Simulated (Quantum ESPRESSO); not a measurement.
# λ and ρ(T) of ZrN (Fm-3m) from pw.x, ph.x and EPW

Wanted: λ, Tc and ρ(T) of ZrN (Fm-3m) from Quantum ESPRESSO and EPW.

Main program and level: Quantum ESPRESSO 7.5; DFT LDA, scalar-relativistic, plane waves, PseudoDojo 0.4.1 norm-conserving pseudopotentials.

Most raw output is cut from this account.

## 1. The structure

Symmetry: Fm-3m, No. 225, cubic system. The conventional cell has a = 4.600 Å, b = 4.600 Å, c = 4.600 Å, α = 90.00°, β = 90.00°, γ = 90.00°. Zr has 6 N at 2.30 Å nearest. Nearest to N lie 6 Zr at 2.30 Å. Farther neighbours and most contacts between anions are not listed.

## 2. Relaxation

The cell is relaxed under the functional used for all that follows.

File relax.in:

```
&control
   calculation = 'vc-relax'
   prefix = 'x'
   outdir = './tmp'
   pseudo_dir = './pseudo'
   tprnfor = .true.
   tstress = .true.
   etot_conv_thr = 1.0d-05
   forc_conv_thr = 4.0d-04
/
&system
   ibrav = 0
   nat = 2
   ntyp = 2
   ecutwfc = 84.0
   occupations = 'smearing'
   smearing = 'mv'
   degauss = 0.02
/
&electrons
   conv_thr = 1.0d-11
/
&ions
/
&cell
   press_conv_thr = 0.4
/
ATOMIC_SPECIES
 Zr     91.2240  Zr.upf
 N      14.0070  N.upf
CELL_PARAMETERS angstrom
     0.000000000    2.300000000    2.300000000
     2.300000000    0.000000000    2.300000000
     2.300000000    2.300000000    0.000000000
ATOMIC_POSITIONS crystal
 Zr     0.500000000   0.500000000   0.500000000
 N      0.000000000   0.000000000   0.000000000
K_POINTS automatic
 8 8 8 0 0 0
```

Launch:

```bash
$ OMP_NUM_THREADS=1 mpirun -n 8 pw.x -nk 8 -in relax.in > relax.out
```

Wall time 11 s (8 MPI ranks of Arm Neoverse V1, shared host).

This step gave:

```yaml
free_energy: -1665.1963 eV
pressure: -0.017 GPa
volume_per_atom: 11.60 Å³/atom
```

The volume ends at 11.60 Å³ an atom, -4.6 % from the start.

## 3. Ground state

Linear response needs a tightly converged ground state.

File scf.in:

```
&control
   calculation = 'scf'
   prefix = 'x'
   outdir = './tmp'
   pseudo_dir = './pseudo'
   tprnfor = .true.
   tstress = .true.
/
&system
   ibrav = 0
   nat = 2
   ntyp = 2
   ecutwfc = 84.0
   occupations = 'smearing'
   smearing = 'mv'
   degauss = 0.02
/
&electrons
   conv_thr = 1.0d-12
/
ATOMIC_SPECIES
 Zr     91.2240  Zr.upf
 N      14.0070  N.upf
CELL_PARAMETERS angstrom
     0.000000000    2.263987100    2.263987100
     2.263987100    0.000000000    2.263987100
     2.263987100    2.263987100    0.000000000
ATOMIC_POSITIONS crystal
 Zr     0.500000000   0.500000000   0.500000000
 N      0.000000000   0.000000000   0.000000000
K_POINTS automatic
 8 8 8 0 0 0
```

Launch:

```bash
$ OMP_NUM_THREADS=1 mpirun -n 8 pw.x -nk 8 -in scf.in > scf.out
```

Wall time 3.3 s (8 MPI ranks).

Numbers from this step:

```
Fermi energy : 18.21 eV
```

The Fermi level lies at 18.21 eV and the pressure is -0.017 GPa.

## 4. Phonons on the coarse mesh

ph.x gives the dynamical matrices and the changes of the potential on a coarse q mesh, which EPW interpolates.

File ph.in:

```
phonons
&inputph
   prefix = 'x'
   outdir = './tmp'
   tr2_ph = 1.0d-14
   fildyn = 'x.dyn'
   fildvscf = 'dvscf'
   ldisp = .true.
   nq1 = 4
   nq2 = 4
   nq3 = 4
   alpha_mix(1) = 0.5
   amass(1) = 91.224
   amass(2) = 14.007
/
```

Launch:

```bash
$ OMP_NUM_THREADS=1 mpirun -n 8 ph.x -nk 8 -in ph.in > ph.out
```

Run time: 12 min. Hardware: 8 MPI ranks.

Numbers from this step:

```yaml
lowest_frequency_off_the_zone_centre: 86.24 cm⁻¹
largest_magnitude_of_the_acoustic_modes_at_the_zone_centre_before_the_sum_rule: 9.709 cm⁻¹
```

Frequencies at the irreducible wavevectors:

```csv
q1,q2,q3,star,mode 1 (cm⁻¹),mode 2 (cm⁻¹),mode 3 (cm⁻¹),mode 4 (cm⁻¹),mode 5 (cm⁻¹),mode 6 (cm⁻¹)
0,0,0,1,-9.7,-9.7,-9.7,507.4,507.4,507.4
0,0,0.25,8,135.3,135.3,203.1,496.7,520.8,520.8
0,0,-0.5,4,163,163,178.6,475.2,501.8,501.8
0,0.25,0.25,6,143.7,143.7,191.9,487.7,487.7,522.6
0,0.25,-0.5,24,160.9,186.2,212.2,458.4,486.1,512.3
0,0.25,-0.25,12,154.5,187,202.6,461.5,490.1,520
0,-0.5,-0.5,3,205,205,236.2,485.1,509.6,509.6
0.25,-0.5,-0.25,6,86.2,217.1,217.1,442.8,450.2,450.2
```

The lowest mode off the zone centre lies at 86.2 cm⁻¹ and the highest of all solved modes at 523 cm⁻¹, so the solved wavevectors are stable. The acoustic modes at the centre lie within 9.7 cm⁻¹ of zero before the sum rule is imposed.

## 5. Bands for the check

Bands on a path serve later as the test of the Wannier interpolation; inside the frozen window, points that lie on the coarse mesh match by construction, and those between them test it.

File bands.in:

```
&control
   calculation = 'bands'
   prefix = 'x'
   outdir = './tmp'
   pseudo_dir = './pseudo'
   verbosity = 'high'
/
&system
   ibrav = 0
   nat = 2
   ntyp = 2
   ecutwfc = 84.0
   occupations = 'smearing'
   smearing = 'mv'
   degauss = 0.02
   nbnd = 41
/
&electrons
   conv_thr = 1.0d-10
/
ATOMIC_SPECIES
 Zr     91.2240  Zr.upf
 N      14.0070  N.upf
CELL_PARAMETERS angstrom
     0.000000000    2.263987100    2.263987100
     2.263987100    0.000000000    2.263987100
     2.263987100    2.263987100    0.000000000
ATOMIC_POSITIONS crystal
 Zr     0.500000000   0.500000000   0.500000000
 N      0.000000000   0.000000000   0.000000000
K_POINTS crystal
38
 0.37500000 0.37500000 0.75000000 0.02631579
 0.34615385 0.34615385 0.69230769 0.02631579
 0.31730769 0.31730769 0.63461538 0.02631579
 0.28846154 0.28846154 0.57692308 0.02631579
[the list of k-points goes on]
```

Launch:

```bash
$ OMP_NUM_THREADS=1 mpirun -n 8 pw.x -nk 8 -in bands.in > bands.out
```

Run time: 5.9 s. Hardware: 8 MPI ranks; 46 s of CPU time.

## 6. States on the coarse mesh

Wannier functions need the states on a full uniform k mesh, and the couplings need it to be a multiple of the q mesh.

File nscf.in:

```
&control
   calculation = 'nscf'
   prefix = 'x'
   outdir = './tmp'
   pseudo_dir = './pseudo'
   verbosity = 'high'
/
&system
   ibrav = 0
   nat = 2
   ntyp = 2
   ecutwfc = 84.0
   occupations = 'smearing'
   smearing = 'mv'
   degauss = 0.02
   nbnd = 41
/
&electrons
   conv_thr = 1.0d-11
/
ATOMIC_SPECIES
 Zr     91.2240  Zr.upf
 N      14.0070  N.upf
CELL_PARAMETERS angstrom
     0.000000000    2.263987100    2.263987100
     2.263987100    0.000000000    2.263987100
     2.263987100    2.263987100    0.000000000
ATOMIC_POSITIONS crystal
 Zr     0.500000000   0.500000000   0.500000000
 N      0.000000000   0.000000000   0.000000000
K_POINTS crystal
512
 0.00000000 0.00000000 0.00000000 0.00195312
 0.00000000 0.00000000 0.12500000 0.00195312
 0.00000000 0.00000000 0.25000000 0.00195312
 0.00000000 0.00000000 0.37500000 0.00195312
[the list of k-points goes on]
```

Launch:

```bash
$ OMP_NUM_THREADS=1 mpirun -n 8 pw.x -nk 8 -in nscf.in > nscf.out
```

It took 69 s on 8 MPI ranks; 9.2 min of CPU time.

## 7. Wannier functions and couplings

Projections Zr s, d and N p start 9 Wannier functions; states up to 2.5 eV over the Fermi level are frozen, and the projected functions are kept without the localisation step. Hamiltonian, force constants and couplings go to real space.

File epw1.in:

```
--
&inputepw
   prefix = 'x'
   outdir = './tmp'
   dvscf_dir = './save'
   elph = .true.
   etf_mem = 1
   nbndsub = 9
   bands_skipped = 'exclude_bands = 1-5'
   use_ws = .true.
   vme = 'wannier'
   asr_typ = 'crystal'
   nk1 = 8
   nk2 = 8
   nk3 = 8
   nq1 = 4
   nq2 = 4
   nq3 = 4
   amass(1) = 91.224
   amass(2) = 14.007
   epwwrite = .true.
   epwread = .false.
   wannierize = .true.
   num_iter = 0
   dis_win_max = 58.21
   dis_froz_max = 20.707
   proj(1) = 'Zr:s;d'
   proj(2) = 'N:p'
   wdata(1) = 'dis_num_iter = 600'
   wdata(2) = 'guiding_centres = .true.'
   wdata(3) = 'num_print_cycles = 50'
   wdata(4) = 'dis_mix_ratio = 0.7'
   band_plot = .true.
   filkf = 'path.dat'
   filqf = 'path.dat'
   fsthick = 100.0
   efermi_read = .true.
   fermi_energy = 18.2073
/
```

Launch:

```bash
$ OMP_NUM_THREADS=1 mpirun -n 8 epw.x -nk 8 -in epw1.in > epw1.out
```

Elapsed: 19 min, on 8 MPI ranks.

This step gave:

```yaml
r_m_s_error_of_the_interpolated_bands_from_2_ev_under_to_1_ev_over_the_fermi_level: 11.7 meV
largest_error_in_that_range: 37.7 meV
lowest_interpolated_frequency_on_the_path: 0 cm⁻¹
```

The electronic bands at the labelled points (eV, zero at the Fermi level; # counts the bands kept):

```csv
point,#1,#2,#3,#4,#5,#6,#7
K,-5.62,-4.75,-4.57,-0.76,3.56,3.85,5.57
0.46 of the way,-6.56,-5.43,-4.52,1.06,1.11,3.03,3.68
Γ,-2.70,-2.70,-2.70,-0.47,-0.47,-0.47,1.63
halfway,-5.75,-4.75,-4.75,0.65,1.10,1.10,4.93
L,-7.89,-5.90,-5.90,3.15,3.23,3.23,4.97
halfway,-6.82,-5.33,-5.25,1.51,1.96,3.85,6.04
W,-5.60,-4.79,-4.79,1.04,1.04,4.79,5.00
halfway,-4.65,-4.51,-4.50,-1.50,3.58,4.53,4.79
X,-4.53,-3.68,-3.17,-3.17,3.54,4.78,4.78
```

The same for Wannier interpolation:

```csv
point,#1,#2,#3,#4,#5,#6,#7
K,-5.62,-4.75,-4.57,-0.76,3.75,3.95,6.67
Γ,-2.70,-2.70,-2.70,-0.47,-0.47,-0.47,1.63
L,-7.89,-5.90,-5.90,3.17,3.23,3.23,8.48
W,-5.60,-4.79,-4.79,1.04,1.04,4.80,6.13
X,-4.53,-3.68,-3.17,-3.17,4.38,4.78,4.78
```

The phonon branches at the labelled points (cm⁻¹):

```csv
point,branch 1,branch 2,branch 3,branch 4,branch 5,branch 6
K,178,190,207,431,475,509
0.46 of the way,149,173,211,479,502,527
Γ,0,0,0,508,508,508
halfway,136,136,203,497,521,521
L,163,163,179,476,502,502
halfway,159,174,200,459,474,505
W,87,217,217,443,450,450
halfway,159,212,229,450,480,502
X,205,205,236,485,510,510
```

Near the Fermi level the interpolated bands miss those of pw.x by 12 meV r.m.s. and 38 meV at most, each level matched to the nearest interpolated one; the r.m.s. value is under the 60 meV set for going on.

## 8. Coupling and Tc: fine k 16×16×16, q 8×8×8, width 0.15 eV, window 0.61 eV

The couplings are interpolated to a fine mesh near the Fermi level; their sum gives α²F and λ, and the linearised gap equation gives Tc.

File a2f-1.in:

```
--
&inputepw
   prefix = 'x'
   outdir = './tmp'
   dvscf_dir = './save'
   elph = .true.
   etf_mem = 1
   nbndsub = 9
   bands_skipped = 'exclude_bands = 1-5'
   use_ws = .true.
   vme = 'wannier'
   asr_typ = 'crystal'
   nk1 = 8
   nk2 = 8
   nk3 = 8
   nq1 = 4
   nq2 = 4
   nq3 = 4
   amass(1) = 91.224
   amass(2) = 14.007
   epwwrite = .false.
   epwread = .true.
   wannierize = .false.
   nkf1 = 16
   nkf2 = 16
   nkf3 = 16
   nqf1 = 8
   nqf2 = 8
   nqf3 = 8
   mp_mesh_k = .true.
   ephwrite = .true.
   eliashberg = .true.
   liso = .true.
   limag = .true.
   tc_linear = .true.
   tc_linear_solver = 'lapack'
   fsthick = 0.61
   degaussw = 0.15
   degaussq = 0.5
   nqstep = 500
   muc = 0.13
   wscut = 0.3
   nsiter = 500
   nstemp = 7
   temps = 0.5 1.0 2.0 4.0 8.0 16.0 32.0
/
```

Launch:

```bash
$ OMP_NUM_THREADS=1 mpirun -n 8 epw.x -nk 8 -in a2f-1.in > a2f-1.out
```

Elapsed: 2 min, on 8 MPI ranks; 16 min of CPU time.

This step gave:

| Quantity | Value |
| --- | --- |
| coupling constant λ | 0.8023 |
| log mean phonon energy ħω_log | 28.85 meV |
| density of states at the Fermi level | 0.3673 states/eV a spin and cell |
| Fermi level on the fine mesh | 18.18 eV |

Table of a2F by phonon energy; read off at these points:

```csv
phonon energy (meV),a2F
0.1,0
1.9,0
4.2,0
6.0,1.0e-4
7.7,0.0217
10.0,0.0743
11.8,0.0011
13.5,0.0268
15.8,0.021
17.6,0.252
19.3,0.648
19.9,0.623
21.6,0.226
23.4,0.525
24.5,1.27
25.7,0.991
27.4,0.0798
29.2,0.0101
31.5,0
33.2,0
35.0,0
37.3,0
39.1,0
40.8,0
43.1,0
44.9,0
46.6,0
48.9,0
50.7,0
52.4,0.0076
54.7,0.366
56.5,0.464
58.2,1.03
58.8,0.839
60.5,1.16
62.3,0.829
62.9,1.00
64.6,0.297
66.4,0.0487
68.1,0
70.4,0
72.2,0
```

λ = 0.802 and ħω_log = 28.8 meV. The eigenvalue passes 1 near 15 K.

## 9. Resistivity: fine k 20×20×20, q 10×10×10, adaptive width, window 0.32 eV

The Boltzmann equation is solved by iteration on a fine mesh; only states within the window around the Fermi level enter.

File bte-1.in:

```
--
&inputepw
   prefix = 'x'
   outdir = './tmp'
   dvscf_dir = './save'
   elph = .true.
   etf_mem = 1
   nbndsub = 9
   bands_skipped = 'exclude_bands = 1-5'
   use_ws = .true.
   vme = 'wannier'
   asr_typ = 'crystal'
   nk1 = 8
   nk2 = 8
   nk3 = 8
   nq1 = 4
   nq2 = 4
   nq3 = 4
   amass(1) = 91.224
   amass(2) = 14.007
   epwwrite = .false.
   epwread = .true.
   wannierize = .false.
   nkf1 = 20
   nkf2 = 20
   nkf3 = 20
   nqf1 = 10
   nqf2 = 10
   nqf3 = 10
   mp_mesh_k = .true.
   scattering = .true.
   iterative_bte = .true.
   epmatkqread = .false.
   assume_metal = .true.
   int_mob = .false.
   carrier = .false.
   ngaussw = -99
   mob_maxiter = 200
   broyden_beta = 0.7
   fsthick = 0.32
   degaussw = 0.0
   nstemp = 6
   temps = 150 200 273 300 400 500
   restart = .false.
   selecqread = .false.
/
```

Launch:

```bash
$ OMP_NUM_THREADS=1 mpirun -n 8 epw.x -nk 8 -in bte-1.in > bte-1.out
```

Wall time 3.7 min (8 MPI ranks).

This step gave:

```
iterations           : 17
resistivity at 300 K : 12.52 μΩ cm
```

Resistivity, by row:

```csv
T (K),rho_xx (μΩ cm),rho_yy,rho_zz,"relaxation-time approximation, mean of the axes (μΩ cm)"
150,7.256,7.256,7.256,5.743
200,8.825,8.825,8.825,6.91
273,11.42,11.42,11.42,8.877
300,12.52,12.52,12.52,9.715
400,17.16,17.16,17.16,13.29
500,22.35,22.35,22.35,17.32
```

ρ(300 K) = 12.5 μΩ cm; the relaxation-time start gave 9.72. One mesh does not show convergence. The largest adaptive width printed is 0.46 eV, against a window of 0.32 eV outside which no state is counted.

## 10. Resistivity, input with a fault, fine q mesh 16×16×16, fine mesh 16×16×16

A variant of the settings follows.

bad.in, as its differences from bte-1.in of step 9:

```diff
@@ -23,8 +23,8 @@
    wannierize = .false.
-   nkf1 = 20
-   nkf2 = 20
-   nkf3 = 20
-   nqf1 = 10
-   nqf2 = 10
-   nqf3 = 10
+   nkf1 = 16
+   nkf2 = 16
+   nkf3 = 16
+   nqf1 = 16
+   nqf2 = 16
+   nqf3 = 16
    mp_mesh_k = .true.
@@ -39,3 +39,3 @@
    broyden_beta = 0.7
-   fsthick = 0.32
+   fsthick = 0.05
    degaussw = 0.0
```

Launch:

```bash
$ OMP_NUM_THREADS=1 mpirun -n 8 epw.x -nk 8 -in bad.in > bad.out
```

It took 2.8 min on 8 MPI ranks; 22 min of CPU time.

Numbers from this step:

| Quantity | Value |
| --- | --- |
| resistivity at 300 K | 9.086 μΩ cm |

Resistivity, by row:

```csv
T (K),rho_xx (μΩ cm),rho_yy,rho_zz,"relaxation-time approximation, mean of the axes (μΩ cm)"
150,3.599,3.599,3.599,3.071
200,5.116,5.116,5.116,4.363
273,7.88,7.88,7.88,6.721
300,9.086,9.086,9.086,7.751
400,14.48,14.48,14.48,12.36
500,21.4,21.4,21.4,18.27
```

This input has a window narrower than the thermal spread, and its ρ(300 K) = 9.09 μΩ cm is no result.

## 11. Coupling and Tc: fine k 26×26×26, q 13×13×13, width 0.1 eV, window 0.41 eV

The sum is repeated with other meshes, delta width and window to test it.

File a2f-2.in:

```
--
&inputepw
   prefix = 'x'
   outdir = './tmp'
   dvscf_dir = './save'
   elph = .true.
   etf_mem = 1
   nbndsub = 9
   bands_skipped = 'exclude_bands = 1-5'
   use_ws = .true.
   vme = 'wannier'
   asr_typ = 'crystal'
   nk1 = 8
   nk2 = 8
   nk3 = 8
   nq1 = 4
   nq2 = 4
   nq3 = 4
   amass(1) = 91.224
   amass(2) = 14.007
   epwwrite = .false.
   epwread = .true.
   wannierize = .false.
   nkf1 = 26
   nkf2 = 26
   nkf3 = 26
   nqf1 = 13
   nqf2 = 13
   nqf3 = 13
   mp_mesh_k = .true.
   ephwrite = .true.
   eliashberg = .true.
   liso = .true.
   limag = .true.
   tc_linear = .true.
   tc_linear_solver = 'lapack'
   fsthick = 0.41
   degaussw = 0.1
   degaussq = 0.5
   nqstep = 500
   muc = 0.13
   wscut = 0.3
   nsiter = 500
   nstemp = 7
   temps = 0.5 1.0 2.0 4.0 8.0 16.0 32.0
/
```

Launch:

```bash
$ OMP_NUM_THREADS=1 mpirun -n 8 epw.x -nk 8 -in a2f-2.in > a2f-2.out
```

Run time: 8.7 min. Hardware: 8 MPI ranks; 70 min of CPU time.

This step gave:

- coupling constant λ: 0.8712
- log mean phonon energy ħω_log: 29.37 meV
- density of states at the Fermi level: 0.2782 states/eV a spin and cell
- Fermi level on the fine mesh: 18.19 eV

The a2F has structure finer than the step of the table below, so its rows give means over 2 meV, whole bins alone (the curve runs from 0.146 to 72.7 meV). Peaks (meV: height): 19.4: 0.755, 25.3: 1.19, 56.3: 0.652, 59.2: 1.15, 62.7: 1.12.

The a2F by phonon energy; means over each step:

```csv
phonon energy (meV),a2F
2,1.3e-5
4,0.00245
6,9.4e-4
8,0.00736
10,0.00716
12,0.0667
14,0.0929
16,0.160
18,0.337
20,0.474
22,0.351
24,0.842
26,0.762
28,0.0590
30,0.00102
32,0
34,0
36,0
38,0
40,0
42,0
44,0
46,0
48,0
50,0
52,0.0155
54,0.190
56,0.446
58,0.802
60,1.07
62,1.00
64,0.558
66,0.137
68,0.00117
70,0
```

Tc lies where the eigenvalue is 1; mu* = 0.13. Eigenvalue against temperature:

```csv
T (K),largest eigenvalue of the linearised gap equation
0.5,3.583
1,3.078
2,2.575
4,2.076
8,1.582
16,1.098
32,0.6306
```

λ = 0.871 and ħω_log = 29.4 meV, against 0.802 and 28.8 with fine k 16×16×16, q 8×8×8, width 0.15 eV (+9 % in λ). The eigenvalue passes 1 near 18 K.

## 12. Coupling and Tc: fine k 26×26×26, q 13×13×13, width 0.05 eV, window 0.3 eV

The sum is repeated with other delta width and window to test it.

a2f-3.in, as its differences from a2f-2.in of step 11:

```diff
@@ -36,4 +36,4 @@
    tc_linear_solver = 'lapack'
-   fsthick = 0.41
-   degaussw = 0.1
+   fsthick = 0.3
+   degaussw = 0.05
    degaussq = 0.5
```

Launch:

```bash
$ OMP_NUM_THREADS=1 mpirun -n 8 epw.x -nk 8 -in a2f-3.in > a2f-3.out
```

It took 7.3 min on 8 MPI ranks; 59 min of CPU time.

Numbers from this step:

| Item | Value |
| --- | --- |
| coupling constant λ | 0.9516 |
| log mean phonon energy ħω_log | 29.97 meV |
| density of states at the Fermi level | 0.3008 states/eV a spin and cell |

The a2F has structure finer than the step of the table below, so its rows give means over 2 meV, whole bins alone (the curve runs from 0.146 to 72.7 meV). Peaks (meV: height): 19.4: 0.786, 25.3: 1.31, 59.2: 1.28, 62.7: 1.23.

The a2F by phonon energy; means over each step:

phonon energy (meV), a2F and a bar:
```
        2       0.00 
        4       0.00 
        6       0.00 
        8       0.00 
       10       0.00 
       12       0.02 #
       14       0.11 ###
       16       0.17 ####
       18       0.34 #########
       20       0.49 ############
       22       0.44 ###########
       24       1.01 ##########################
       26       0.87 ######################
       28       0.06 ##
       30       0.00 
       32       0.00 
       34       0.00 
       36       0.00 
       38       0.00 
       40       0.00 
       42       0.00 
       44       0.00 
       46       0.00 
       48       0.00 
       50       0.00 
       52       0.03 #
       54       0.23 ######
       56       0.49 ############
       58       0.93 ########################
       60       1.18 ##############################
       62       1.11 ############################
       64       0.53 ##############
       66       0.12 ###
       68       0.00 
       70       0.00
```

λ = 0.952 and ħω_log = 30.0 meV, against 0.871 and 29.4 with fine k 26×26×26, q 13×13×13, width 0.1 eV (+9 % in λ). The eigenvalue passes 1 near 22 K.

## 13. Results

```json
{
  "Wannier functions, band error": "9 functions; 12 meV r.m.s.",
  "coupling constant λ, fine k 26×26×26, q 13×13×13, width 0.1 eV, window 0.41 eV": "0.871",
  "ħω_log": "29.4 meV",
  "Tc at μ* = 0.13, Allen–Dynes": "16 K",
  "resistivity at 300 K, 20×20×20": "12.5 μΩ cm, unsound"
}
```

What this shows: Step 8: Distinct peaks of the a2F stand at 19.3, 24.5, 58.2, 60.5 and 62.9 meV; the one at 24.5 meV is strongest. Step 12: Twice the integral of α²F/ω over this curve gives λ = 0.96, half of it from below 25.3 meV. Step 12: The most distinct maxima of the a2F lie at 19.4, 25.3, 59.2 and 62.7 meV, the highest at 25.3 meV. On the finest meshes run, ZrN (Fm-3m) has λ = 0.87 and an unconverged phonon-limited resistivity of 12.5 μΩ cm at 300 K. The resistivity rests on one fine mesh, a coarse one, and its convergence is untested: it is no result for this metal. On the finest mesh the adaptive width still reaches 0.46 eV against a window of 0.32 eV; the window, which cuts off final states, was not widened. N(E_F) runs from 0.28 to 0.37 states/eV a spin over these sums; λ is quoted for fine k 26×26×26, q 13×13×13, width 0.1 eV, and it is not converged. The Eliashberg Tc is interpolated in log T between temperatures a factor of two apart, and its μ* acts up to a cut-off of 0.3 eV, so it weighs less than the same number in Allen and Dynes's formula. The relaxed volume lies -4.6 % from the database entry, which shifts the phonons and with them λ and ρ. Over the sums on sound settings, λ spans 0.802 to 0.952, and the Allen–Dynes Tc 13 to 20 K. Between 150 and 500 K the resistivity rises by a factor of 3.08, against 3.33 for a straight line through the origin; phonon scattering should fall faster than that line on cooling, so the temperature dependence is not converged. The q mesh of ph.x (4×4×4), the k mesh and smearing of the ground state (8×8×8) and EPW's coarse k mesh (8×8×8) were not varied. Only scattering by harmonic phonons counts; impurities, grain boundaries and thermal expansion are left out, and μ* is typed.

[The logs of pw.x and epw.x are selected lines.]

[Logs are printed without paths, hosts, clocks, repeated set-up lines and the standing remarks that a program may print on its own settings, such as how far it seeks lower states.]

[Hosts, paths, dates, database ids (printed as entryN), source tags and the programs' standing remarks are cut or masked in the printed files.]
